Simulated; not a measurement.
# V_C (−2) in a 54-atom cell of SiC (F-43m), part 2 of 2

Aim: the structure, spin and electronic states of V_C in SiC (F-43m) with charge −2. The model is a cell of 54 host atoms with 1 C taken out.

Plane-wave PAW DFT, r2SCAN; relaxation and single points of a defect supercell at fixed charge in a uniform background.

So far. Step 2 (Geometry, r2SCAN): Among the atoms that came to bonding distance: Si27–Si44 2.48 Å (from 3.08); Si28–Si44 2.47 Å (from 3.08); Si32–Si44 2.47 Å (from 3.08).

## (3) Single point on the relaxed structure

Level of this step: plane-wave PAW DFT, r2SCAN; single point of a charged defect supercell on the structure relaxed with r2SCAN.

This run also reports how far each state near the gap is spread.

Contents of qm2.point/input.yaml:

```yaml
crystal:
  checkpoint: "../qm2.relax.run"
  host: checkpoint
total_charge: -2
basis:
  ecutwfc: 500
  xc_grid: 2
hamiltonian:
  xc: r2scan
kpoints:
  mp_grid: { grid: [2, 2, 2], shift: [0.5, 0.5, 0.5] }
scf:
  occupations: { method: fixed }
  max_iter: 100
output:
  forces: true
  eigenvalues: true
  charged_corrections:
    epsilon: 7.01
    static_epsilon: 10.34
    defect_position: [0.416667, 0.416667, 0.416667]
  eigenstates: { localisation: true }
  populations: true
checkpoint:
  read: "../qm2.relax.run"
  write: "../qm2.point.run"
  compress: false
  write_wavefunctions: false
  write_every: 100000
```

The run is started by

```
$ dft run input.yaml --threads 4 --pin off --max-ram 7536MiB --backend cpu --events-out ev --progress --plain --runs-dir out
```

Numbers of over 12 decimals in the logs are rounded to 6 here.

Output:

```text
[...]
crystal.checkpoint: the structure is that of <dir>, a `relax` run, at its step 13: its result, under r2scan at a charge of -2 e; 53 atoms read, 0 with a starting moment; crystal.structure_sha256 for this input is
[...]
Crystal: 53 atoms, lattice volume = 558.130 Å³
Basis set: ecut = 500 eV, 14163 PW (Γ), exchange–correlation on 144×144×144 points (8 copies of the dense FFT grid, shifted against one another)
Bands: 160, of which v1, the nominal top of the filled ones, is band 107 counted from 1 (106 counted from 0)
Symmetry: 1 space group operations
[...]
k-points: 4 of 8 (time reversal used)
[...]
SCF iter   1: F=—  HF=-23786.806077 eV  |F-HF|=—  |Δ(HF+E_count)|=         —  Δρ=1.01e-6  dr2=4.90e-9  dr2_τ=5.48e-10  ethr=7.25e-12  ⟨swp⟩=3.0  Hψ=1496  notcnv=0
[...]
SCF iter   2: F=-23786.806077 eV  HF=-23786.806077 eV  |F-HF|=1.37e-9  |Δ(HF+E_count)|=   2.12e-9  Δρ=6.23e-7  dr2=1.84e-9  dr2_τ=3.65e-11  ethr=2.29e-12  ⟨swp⟩=2.0  Hψ=1084  notcnv=0
SCF 1 converged in 2 iterations: F = -23786.806077 eV  dr2 = 1.84e-9
[...]
SCF converged after 2 iterations
Free energy (F): -23786.806077 eV
[...]
Internal energy: -23786.806077 eV  (E = F + TS)
E sigma→0 (E₀):  -23786.806077 eV
Fermi energy:    11.077036 eV
[...]
--- Forces (eV/Å), atoms counted from 1 ---
  atom   1  Si    -0.00333799     0.00040407    -0.00088673
  atom   2  C      0.00283405    -0.00144837     0.00244922
  [... 7 atoms left out ...]
  atom  10  C     -0.00390029    -0.00462318    -0.00406646
  [... 1 atom left out ...]
  atom  12  C     -0.00639997     0.00179895     0.00365691
  [... 3 atoms left out ...]
  atom  16  C      0.00081300    -0.00622328     0.00535575
  [... 10 atoms left out ...]
  atom  27  Si     0.01324675    -0.01297113    -0.00056221
  atom  28  Si     0.00608162    -0.00330673    -0.00548487
  [... 3 atoms left out ...]
  atom  32  Si     0.00077478    -0.00010406    -0.00438115
  [... 6 atoms left out ...]
  atom  39  C      0.00556618     0.00159685    -0.01000964
  [... 3 atoms left out ...]
  atom  43  C      0.00752653     0.01263913     0.00310756
  atom  44  Si    -0.00796005    -0.01086345     0.00278338
  atom  45  C      0.00201272    -0.00367121    -0.00277100
  [... 8 atoms left out ...]
  max |Σ_I F_I| component: 2.06e-3 eV/Å
--- Charged-cell corrections in eV (Makov–Payne, q = -2.000 e, ε = 7.010 of the electrons, 10.340 with the ions) ---
[...]
E_corr1          = +1.441202  (monopole, q²α_M/2εL)
  F Makov-Payne    = n/a  (the rows are of the electrons' constant alone; dft place-levels tells what screens the charge)
[...]
--- Band table (eV) ---
[...]
[... further k-points left out ...]
--- Löwdin populations: 53 sites ---
  site symbol       q [e]
     0     Si      2.9237
     1      C      5.0348
  [... 7 atoms left out ...]
     9      C      4.9912
  [... 1 atom left out ...]
    11      C      4.9895
  [... 3 atoms left out ...]
    15      C      4.9895
  [... 10 atoms left out ...]
    26     Si      3.3573
    27     Si      3.3576
  [... 3 atoms left out ...]
    31     Si      3.3579
  [... 6 atoms left out ...]
    38      C      5.0270
  [... 3 atoms left out ...]
    42      C      5.0272
    43     Si      3.5088
    44      C      5.0279
  [... 8 atoms left out ...]
  spilling = 0.010947 (of n_electrons = 214.000000)
```

Run time: 21 s. Hardware: 4 threads of Arm Neoverse V1, shared host; peak memory 2.3 GiB.

States next to the filling edge at the first k-point, on the run's own zero (eigenstates.tsv). The participation number counts the atoms that a state is spread over, of 53; bands count from 0.

```csv
spin,band,energy (eV),occupation,participation,largest share on,share
both,101,8.623,2.00,27.2,C45,0.12
both,102,8.734,2.00,24.0,C43,0.10
both,103,8.966,2.00,36.3,C18,0.04
both,104,8.993,2.00,28.2,C39,0.07
both,105,10.593,2.00,11.0,Si27,0.20
both,106,11.077,2.00,11.1,Si32,0.15
both,107,12.032,0.00,48.5,Si28,0.03
both,108,12.035,0.00,46.6,Si27,0.05
both,109,12.182,0.00,48.1,Si1,0.03
both,110,12.573,0.00,29.2,Si44,0.09
both,111,12.769,0.00,50.5,Si32,0.03
```

Under r2SCAN at the first k-point of a 2×2×2 shifted mesh, the highest filled state is spread over 11 of 53 atoms, and the lowest empty one, 0.96 eV above it, is spread over 48 of 53 atoms.

Löwdin populations of the atoms near the centre, and their excess over far atoms of the same element, which can also hold differences between inequivalent host sites (the log counts sites from 0):

```csv
atom,distance from the centre (Å),electrons,excess
Si44,1.25,3.509,0.584
Si32,1.84,3.358,0.433
Si28,1.84,3.358,0.432
Si27,1.84,3.357,0.432
C16,3.02,4.989,-0.048
C12,3.02,4.990,-0.048
C10,3.03,4.991,-0.046
C45,3.03,5.028,-0.009
```

From the caveats of place-levels on the r2SCAN run of this state at a 2×2×2 shifted mesh, each cut to its opening words:

- charge −2: it parts from the run that its charge is read beside by 2 carriers, of which the mean alone is read, by its potential at epsilon 7.01, taken for that of held [...]
- charge −2: a band-filling correction moves a carrier to the host's band edge, which changes its energy by -0.650 eV
- charge −2: its alignment with the host at atomic sites is doubtful: the mean over the far sites moves by +0.1237 eV from their farther parts to their nearer, more than [...]

## (4) What came out

| Item | Value |
| --- | --- |
| charge | −2 |
| total moment | none, the run has no spin polarisation |
| energy gained in the first finished relaxation of this state as set up | 2.10 eV, from the randomly displaced start |
| largest displacement from the ideal sites | 0.64 Å |
| atoms nearest to the centre | Si 1.25, Si 1.84, Si 1.84, Si 1.84, C 3.02, C 3.02, C 3.03, C 3.03, C 3.04, C 3.04 Å |
| highest filled state at the first k-point | spread over 11 of 53 atoms |
| lowest empty state at the first k-point | 0.96 eV above it, spread over 48 of 53 atoms |

At charge −2 the cell relaxes by 2.10 eV from its start (a figure that depends in part on that start) in its first finished relaxation; after the last one (r2SCAN) atoms stand up to 0.64 Å from the ideal sites; at the first k-point the highest filled state is spread over 11 of 53 atoms and the lowest empty one lies 0.96 eV above it. place-levels (r2SCAN) holds charge −2 at 0 μB (lowest) and 2 μB (0.18 eV over the lowest), and puts (0/−2) at 2.16 eV (with band filling) above the valence top, with a gap of 1.71 eV. The energy fell by 2.100 eV from the randomly displaced start; against the sites as typed, Si44 ends farthest off, by 0.64 Å, once the mean shift is taken out. Against a neutral run at the same places, place-levels reads the difference in charge as narrow (1.30 Å where it is widest against the cell, wide from 1.31 Å); the carrier so read can be that of either run. Under r2SCAN at a 2×2×2 shifted mesh, the place-levels run that reads this state adds a band-filling term of -0.65 eV, which it does where it finds carriers beyond a band edge of the host. What this leaves open: r2SCAN makes the gap too small and tends to spread out bound carriers.

[Logs are printed without paths, hosts, clocks, repeated set-up lines and the standing remarks that a program may print on its own settings, such as how far it seeks lower states.]

[Hosts, paths, dates, database ids (printed as entryN), source tags and the programs' standing remarks are cut or masked in the printed files.]

[A defect's name tells the site on which it was built; relaxed atoms can leave that site.]

[For some hosts the program warned that the k-mesh of the response run may be too coarse for force constants and the static dielectric constant; such warnings are not shown here.]
